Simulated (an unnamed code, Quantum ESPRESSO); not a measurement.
**MgS (Niningerite): converging a phonon run**

Which settings are enough for the phonons of MgS (Niningerite)?

Main program and level: Quantum ESPRESSO 7.5; DFT PBE, scalar-relativistic, plane waves, PseudoDojo norm-conserving pseudopotentials.

Report form: the programs' logs are mostly left out.

### Step 1. Set-up

It takes space group Fm-3m (No. 225, cubic). Conventional cell: a = 5.203 Å, b = 5.203 Å, c = 5.203 Å, α = 90.00°, β = 90.00°, γ = 90.00°. Mg has 6 S at 2.60 Å nearest. Nearest to S lie 6 Mg at 2.60 Å. Farther neighbours and most contacts between anions are not listed.

### Step 2. A first look

Before anything dear is run, a loose run with smearing shows whether this is a metal and how far the cell is from rest.

The input, probe.in:

```
&CONTROL
  calculation = 'scf'
  prefix      = 'x'
  outdir      = './tmp'
  pseudo_dir  = './pseudo'
  tprnfor     = .true.
  tstress     = .true.
  verbosity   = 'high'
/
&SYSTEM
  ibrav       = 2
  celldm(1)   = 9.83281194
  nat         = 2
  ntyp        = 2
  ecutwfc     = 84.0
  occupations = 'smearing'
  smearing    = 'gaussian'
  degauss     = 0.01
/
&ELECTRONS
  conv_thr         = 1.0d-07
  mixing_beta      = 0.7
  electron_maxstep = 100
/
ATOMIC_SPECIES
 Mg     24.3050  Mg.upf
 S      32.0600  S.upf
ATOMIC_POSITIONS crystal
 Mg     0.000000000   0.000000000   0.000000000
 S      0.500000000   0.500000000   0.500000000
K_POINTS automatic
 6 6 6 0 0 0
```

The run is started by

```bash
> OMP_NUM_THREADS=1 mpirun -n 2 pw.x -nk 2 -in probe.in > probe.out
```

Run time: 9.4 s. Hardware: 2 MPI ranks of Arm Neoverse N1, shared host.

Read from the output:

```yaml
volume_per_atom: 17.61 Å³
pressure: 1.248 GPa
gap_on_the_k_mesh: 2.783 eV
```

A gap of 2.8 eV opens on this mesh, so the crystal is taken as an insulator; the start stands at 1.2 GPa.

### Step 3. Relaxing the cell and atoms

Frequencies change by per cents with a per cent of volume, so the structure is first brought to rest at this level of theory.

The input, relax.in:

```
&CONTROL
  calculation   = 'vc-relax'
  prefix        = 'x'
  outdir        = './tmp'
  pseudo_dir    = './pseudo'
  tprnfor       = .true.
  tstress       = .true.
  forc_conv_thr = 2.0d-05
  etot_conv_thr = 1.0d-07
  nstep         = 40
/
&SYSTEM
  ibrav       = 2
  celldm(1)   = 9.83281194
  nat         = 2
  ntyp        = 2
  ecutwfc     = 84.0
  occupations = 'fixed'
  nbnd        = 10
/
&ELECTRONS
  conv_thr         = 1.0d-11
  mixing_beta      = 0.7
  electron_maxstep = 100
/
&IONS
/
&CELL
  press_conv_thr = 0.2
/
ATOMIC_SPECIES
 Mg     24.3050  Mg.upf
 S      32.0600  S.upf
ATOMIC_POSITIONS crystal
 Mg     0.000000000   0.000000000   0.000000000
 S      0.500000000   0.500000000   0.500000000
K_POINTS automatic
 6 6 6 0 0 0
```

The run is started by

```bash
> OMP_NUM_THREADS=1 mpirun -n 2 pw.x -nk 2 -in relax.in > relax.out
```

Elapsed: 50 s, on 2 MPI ranks; 100 s of CPU time.

Relaxation path:

```csv
step,energy less that of the first step (eV),largest force (eV/Å),pressure (GPa),volume (Å³)
1,0.0000,0.0000,1.24,35.22
2,-0.0014,0.0000,0.75,35.44
3,-0.0021,0.0000,0.21,35.69
4,-0.0022,0.0000,0.00,35.79
5,-0.0022,0.0000,0.00,35.79
6,-0.0023,0.0000,0.01,35.79
```

```csv
"conventional cell, symmetrised",before,after,change
a (Å),5.203,5.231,+0.5 %
b (Å),5.203,5.231,+0.5 %
c (Å),5.203,5.231,+0.5 %
volume (Å³/atom),17.61,17.90,+1.6 %
```

Final coordinates:

```cif
data_structure
_symmetry_space_group_name_H-M 'P 1'
_symmetry_Int_Tables_number 1
_cell_length_a 3.6991
_cell_length_b 3.6991
_cell_length_c 3.6991
_cell_angle_alpha 60.000
_cell_angle_beta 60.000
_cell_angle_gamma 60.000
_cell_volume 35.79
loop_
_atom_site_label
_atom_site_type_symbol
_atom_site_fract_x
_atom_site_fract_y
_atom_site_fract_z
_atom_site_occupancy
Mg1 Mg 0.00000 0.00000 0.00000 1
S2 S 0.50000 0.50000 0.50000 1
```

The last row of the table of steps is pw.x's closing run on a basis chosen anew for the final cell, so its energy can jump.

Numbers from this step:

- volume per atom: 17.90 Å³
- pressure: 0.01200 GPa
- gap on the k-mesh: 2.749 eV

The volume changes by +1.6 % from the cell with which this run began.

### Step 4. Self-consistent run for the response

Perturbation theory inherits every error of the wavefunctions, so the threshold is set near the limit of the arithmetic. With a gap, occupations are fixed, which also allows the response to an electric field.

The input, scf.in:

```
&CONTROL
  calculation = 'scf'
  prefix      = 'x'
  outdir      = './tmp'
  pseudo_dir  = './pseudo'
  tprnfor     = .true.
  tstress     = .true.
/
&SYSTEM
  ibrav       = 2
  celldm(1)   = 9.88576446
  nat         = 2
  ntyp        = 2
  ecutwfc     = 84.0
  occupations = 'fixed'
  nbnd        = 10
/
&ELECTRONS
  conv_thr         = 1.0d-12
  mixing_beta      = 0.7
  electron_maxstep = 100
/
ATOMIC_SPECIES
 Mg     24.3050  Mg.upf
 S      32.0600  S.upf
ATOMIC_POSITIONS crystal
 Mg     0.000000000   0.000000000   0.000000000
 S      0.500000000   0.500000000   0.500000000
K_POINTS automatic
 8 8 8 0 0 0
```

The run is started by

```bash
> OMP_NUM_THREADS=1 mpirun -n 2 pw.x -nk 2 -in scf.in > scf.out
```

Elapsed: 21 s, on 2 MPI ranks.

This step gave:

| Item | Value |
| --- | --- |
| pressure | -0.01 GPa |
| gap on the k-mesh | 2.751 eV |

The cell stands at -0.01 GPa, close enough for phonons.

### Step 5. Linear response at Γ

At q = 0 one unit cell holds all displacements; symmetry groups them into irreducible representations that are solved one by one. The response to a field gives ε∞ and the Born charges, which polar modes need.

The input, ph.in:

```
phonons
&INPUTPH
  prefix = 'x'
  outdir = './tmp'
  fildyn = 'g.dyn'
  tr2_ph = 1.0d-18
  epsil  = .true.
/
0.000000000000 0.000000000000 0.000000000000
```

The run is started by

```bash
> OMP_NUM_THREADS=1 mpirun -n 2 ph.x -nk 2 -in ph.in > ph.out
```

Run time: 7.6 min. Hardware: 2 MPI ranks; 15 min of CPU time.

This step gave:

| Property | Result |
| --- | --- |
| miss of the charge sum rule | 0.008830 e |
| largest acoustic frequency at the zone centre before the sum rule | 45.95 cm⁻¹ |
| highest optical zone-centre mode (no LO-TO term) | 230.8 cm⁻¹ |
| lowest optical zone-centre mode | 230.8 cm⁻¹ |
| mean high-frequency dielectric constant | 5.470 |
| largest Born charge in size (third of the trace) | 2.360 e |

Born charge (rows field, columns displacement), before the sum rule (e), principal values of the symmetric part by kind of site:

```csv
atom,atoms with these values,low,middle,high,mean
Mg1,1,2.35,2.35,2.35,2.35
S2,1,-2.36,-2.36,-2.36,-2.36
```

In full for S2:

```
-2.36  0.00  0.00
 0.00 -2.36  0.00
 0.00  0.00 -2.36
```

High-frequency dielectric tensor:

```
5.47 0.00 0.00
0.00 5.47 0.00
0.00 0.00 5.47
```

The acoustic modes at Γ come out as far as 46.0 cm⁻¹ from zero, where they should vanish, a sizeable error of basis and grid; the Born charges miss their sum rule by 0.0088 e, which is good.

### Step 6. Zone-centre analysis

A rigid shift of the crystal must cost nothing, but grids and finite bases break this; the acoustic sum rule is imposed before the matrix is diagonalised again. With Born charges the intensities follow, and the static dielectric tensor.

The input, dynmat.in:

```
&INPUT
  fildyn = 'g.dyn'
  asr    = 'simple'
  fileig = 'dynmat.eig'
  lperm  = .true.
/
```

The run is started by

```bash
> dynmat.x -in dynmat.in > dynmat.out
```

It took 0.47 s on 1 thread.

This step gave:

```yaml
highest_optical_zone_centre_mode_no_lo_to_term: 224.0 cm⁻¹
lowest_optical_zone_centre_mode: 224.0 cm⁻¹
mean_static_dielectric_constant: 16.47
```

Unit eigenvectors of the mass-weighted matrix after the sum rule; no LO-TO term. The modes at Γ (shares of kinetic energy by element, %):

```csv
mode,frequency (cm⁻¹),symmetry,Mg %,S %
1,0.0,acoustic,43,57
2,0.0,acoustic,43,57
3,0.0,acoustic,43,57
4,224.0,T1u,57,43
5,224.0,T1u,57,43
6,224.0,T1u,57,43
```

Displacements in mode 5 (224.0 cm⁻¹), the largest set to 1:
```
Mg1  0.00  0.00  1.00
S2   0.00  0.00 -0.76
```

Degenerate modes summed, no LO-TO term. Lines of the infrared spectrum (strongest = 100):

```csv
position (cm⁻¹),lines merged,label,"IR intensity, relative"
224,3,T1u,100
```

Static dielectric tensor (ions relaxed, fixed cell):

```
16.47  0.00  0.00
 0.00 16.47  0.00
 0.00  0.00 16.47
```

The rule also moves an optical mode by 6.8 cm⁻¹.

### Step 7. The LO-TO splitting (1 0 0)

A longitudinal polar mode sets up a macroscopic field that stiffens it; the term hangs on the direction from which q goes to zero.

The input, dynmat.in:

```
&INPUT
  fildyn = 'g.dyn'
  asr    = 'simple'
  fileig = 'dynmat.eig'
  q(1)   = 1.0
  q(2)   = 0.0
  q(3)   = 0.0
/
```

The run is started by

```bash
> dynmat.x -in dynmat.in > dynmat.out
```

Run time: 0.47 s. Hardware: 1 thread.

Numbers from this step:

```
highest mode moved by the LO-TO term : 388.7 cm⁻¹
```

Zone-centre frequencies as printed; negative means imaginary. Modes:

```csv
mode,frequency (cm⁻¹)
1,0
2,0
3,0
4,224
5,224
6,388.7
```

The field moves one mode, from 224 to 389 cm⁻¹; the others stay.

### Step 8. Self-consistent run for the response, cutoff 29 Ry

Energy, stress and frequencies converge at unlike rates, so the cutoff is scanned on the frequencies themselves.

scf.in, as its differences from that of step 4:

```diff
@@ -13,3 +13,3 @@
   ntyp        = 2
-  ecutwfc     = 84.0
+  ecutwfc     = 29.0
   occupations = 'fixed'
```

The run is started by

```bash
> OMP_NUM_THREADS=1 mpirun -n 2 pw.x -nk 2 -in scf.in > scf.out
```

Elapsed: 3 s, on 2 MPI ranks.

### Step 9. Linear response at Γ, cutoff 29 Ry

It starts from a fresh copy of the ground state of step 8.

ph.in, as its differences from that of step 5:

```diff
@@ -4,3 +4,3 @@
   outdir = './tmp'
-  fildyn = 'g.dyn'
+  fildyn = 's.dyn'
   tr2_ph = 1.0d-18
```

The run is started by

```bash
> OMP_NUM_THREADS=1 mpirun -n 2 ph.x -nk 2 -in ph.in > ph.out
```

Wall time 51 s (2 MPI ranks); 1.7 min of CPU time.

### Step 10. Self-consistent run for the response, cutoff 42 Ry

scf.in, as its differences from that of step 8:

```diff
@@ -13,3 +13,3 @@
   ntyp        = 2
-  ecutwfc     = 29.0
+  ecutwfc     = 42.0
   occupations = 'fixed'
```

The run is started by

```bash
> OMP_NUM_THREADS=1 mpirun -n 2 pw.x -nk 2 -in scf.in > scf.out
```

The job ended after 5.6 s (2 MPI ranks).

### Step 11. Zone-centre response, cutoff 42 Ry

It starts from a fresh copy of the ground state of step 10.

ph.in is that of step 9.

The run is started by

```bash
> OMP_NUM_THREADS=1 mpirun -n 2 ph.x -nk 2 -in ph.in > ph.out
```

Run time: 1.8 min. Hardware: 2 MPI ranks; 3.6 min of CPU time.

### Step 12. Self-consistent run for the response, cutoff 55 Ry

scf.in, as its differences from that of step 10:

```diff
@@ -13,3 +13,3 @@
   ntyp        = 2
-  ecutwfc     = 42.0
+  ecutwfc     = 55.0
   occupations = 'fixed'
```

The run is started by

```bash
> OMP_NUM_THREADS=1 mpirun -n 2 pw.x -nk 2 -in scf.in > scf.out
```

Wall time 9.5 s (2 MPI ranks).

### Step 13. Zone-centre response, cutoff 55 Ry

It starts from a fresh copy of the ground state of step 12.

ph.in is that of step 11.

The run is started by

```bash
> OMP_NUM_THREADS=1 mpirun -n 2 ph.x -nk 2 -in ph.in > ph.out
```

Run time: 3.2 min. Hardware: 2 MPI ranks.

### Step 14. Self-consistent run for the response, cutoff 67 Ry

scf.in, as its differences from that of step 12:

```diff
@@ -13,3 +13,3 @@
   ntyp        = 2
-  ecutwfc     = 55.0
+  ecutwfc     = 67.0
   occupations = 'fixed'
```

The run is started by

```bash
> OMP_NUM_THREADS=1 mpirun -n 2 pw.x -nk 2 -in scf.in > scf.out
```

The job ended after 13 s (2 MPI ranks).

### Step 15. Linear response at Γ, cutoff 67 Ry

It starts from a fresh copy of the ground state of step 14.

ph.in is that of step 13.

The run is started by

```bash
> OMP_NUM_THREADS=1 mpirun -n 2 ph.x -nk 2 -in ph.in > ph.out
```

Elapsed: 4 min, on 2 MPI ranks; 8.1 min of CPU time.

The highest optical mode without the LO-TO term lies at 234.4 cm⁻¹, -1.7 from the run before.

### Step 16. Zone-centre response, cutoff 84 Ry

It starts from a fresh copy of the ground state of step 4.

ph.in is that of step 15.

Run time: 7.6 min. Hardware: 2 MPI ranks; 15 min of CPU time.

The highest optical mode without the LO-TO term lies at 230.8 cm⁻¹, -3.6 from the run before.

### Step 17. Self-consistent run for the response, cutoff 105 Ry

scf.in, as its differences from that of step 14:

```diff
@@ -13,3 +13,3 @@
   ntyp        = 2
-  ecutwfc     = 67.0
+  ecutwfc     = 105.0
   occupations = 'fixed'
```

The run is started by

```bash
> OMP_NUM_THREADS=1 mpirun -n 2 pw.x -nk 2 -in scf.in > scf.out
```

Wall time 24 s (2 MPI ranks); 49 s of CPU time.

### Step 18. Linear response at Γ, cutoff 105 Ry

It starts from a fresh copy of the ground state of step 17.

ph.in is that of step 16.

The run is started by

```bash
> OMP_NUM_THREADS=1 mpirun -n 2 ph.x -nk 2 -in ph.in > ph.out
```

Wall time 8.3 min (2 MPI ranks).

The highest optical mode without the LO-TO term lies at 230.7 cm⁻¹, -0.0 from the run before.

### Step 19. The series together: ecutwfc

No sum rule. Series, by row:

```csv
ecutwfc (Ry),mode 1 (cm⁻¹),mode 2 (cm⁻¹),mode 3 (cm⁻¹),mode 4 (cm⁻¹),mode 5 (cm⁻¹),mode 6 (cm⁻¹),mean ε∞,pressure (GPa),CPU time (s)
29,66.81,66.81,66.81,266.7,266.7,266.7,5.984,-569.2,108.4
42,54.91,54.91,54.91,228.9,228.9,228.9,5.573,-213.8,225.2
55,56.55,56.55,56.55,236.1,236.1,236.1,5.478,-45.43,397.1
67,54.48,54.48,54.48,234.4,234.4,234.4,5.47,-5.33,508.9
84,45.95,45.95,45.95,230.8,230.8,230.8,5.47,-0.01,959.9
105,45.87,45.87,45.87,230.7,230.7,230.7,5.47,0,1044
```

Shifts of the modes along the series. The frequency less that of the tightest run, optical mode 1 by ecutwfc:

```csv
ecutwfc (Ry),"frequency less that of the tightest run, optical mode 1 (cm⁻¹)"
29.0,36
42.0,-1.85
55.0,5.39
67.0,3.66
84.0,0.03
105.0,0
```

The optical modes lie up to 36.0 cm⁻¹ from the reference run of the series, and 0.03 cm⁻¹ in the run next to it. These are the frequencies of ph.x before the sum rule.

### Step 20. Ground state, conv_thr 0.0001 Ry

scf.in, as its differences from that of step 17:

```diff
@@ -13,3 +13,3 @@
   ntyp        = 2
-  ecutwfc     = 105.0
+  ecutwfc     = 84.0
   occupations = 'fixed'
@@ -18,3 +18,3 @@
 &ELECTRONS
-  conv_thr         = 1.0d-12
+  conv_thr         = 1.0d-04
   mixing_beta      = 0.7
```

The run is started by

```bash
> OMP_NUM_THREADS=1 mpirun -n 2 pw.x -nk 2 -in scf.in > scf.out
```

It took 11 s on 2 MPI ranks.

### Step 21. Zone-centre response, conv_thr 0.0001 Ry

A loose ground state leaves noise in the wavefunctions that the response inherits.

It starts from a fresh copy of the ground state of step 20.

ph.in is that of step 18.

The run is started by

```bash
> OMP_NUM_THREADS=1 mpirun -n 2 ph.x -nk 2 -in ph.in > ph.out
```

The job ended after 5.7 min (2 MPI ranks).

The run was cut off at its time limit.

### Step 22. Self-consistent run for the response, conv_thr 1e-06 Ry

scf.in, as its differences from that of step 20:

```diff
@@ -18,3 +18,3 @@
 &ELECTRONS
-  conv_thr         = 1.0d-04
+  conv_thr         = 1.0d-06
   mixing_beta      = 0.7
```

The run is started by

```bash
> OMP_NUM_THREADS=1 mpirun -n 2 pw.x -nk 2 -in scf.in > scf.out
```

It took 12 s on 2 MPI ranks.

### Step 23. Zone-centre response, conv_thr 1e-06 Ry

It starts from a fresh copy of the ground state of step 22.

ph.in is that of step 21.

The run is started by

```bash
> OMP_NUM_THREADS=1 mpirun -n 2 ph.x -nk 2 -in ph.in > ph.out
```

Run time: 6 min. Hardware: 2 MPI ranks.

The run was cut off at its time limit.

### Step 24. Self-consistent run for the response, conv_thr 1e-08 Ry

scf.in, as its differences from that of step 22:

```diff
@@ -18,3 +18,3 @@
 &ELECTRONS
-  conv_thr         = 1.0d-06
+  conv_thr         = 1.0d-08
   mixing_beta      = 0.7
```

The run is started by

```bash
> OMP_NUM_THREADS=1 mpirun -n 2 pw.x -nk 2 -in scf.in > scf.out
```

Wall time 16 s (2 MPI ranks).

### Step 25. Linear response at Γ, conv_thr 1e-08 Ry

It starts from a fresh copy of the ground state of step 24.

ph.in is that of step 23.

The run is started by

```bash
> OMP_NUM_THREADS=1 mpirun -n 2 ph.x -nk 2 -in ph.in > ph.out
```

The job ended after 6.3 min (2 MPI ranks).

The run was cut off at its time limit.

[end of part 1 of 2]

[Host names and launcher messages were left out of these logs when they were recorded.]

[Logs are printed without paths, hosts, clocks, repeated set-up lines and the standing remarks that a program may print on its own settings, such as how far it seeks lower states.]

[Hosts, paths, dates, database ids (printed as entryN), source tags and the programs' standing remarks are cut or masked in the printed files.]
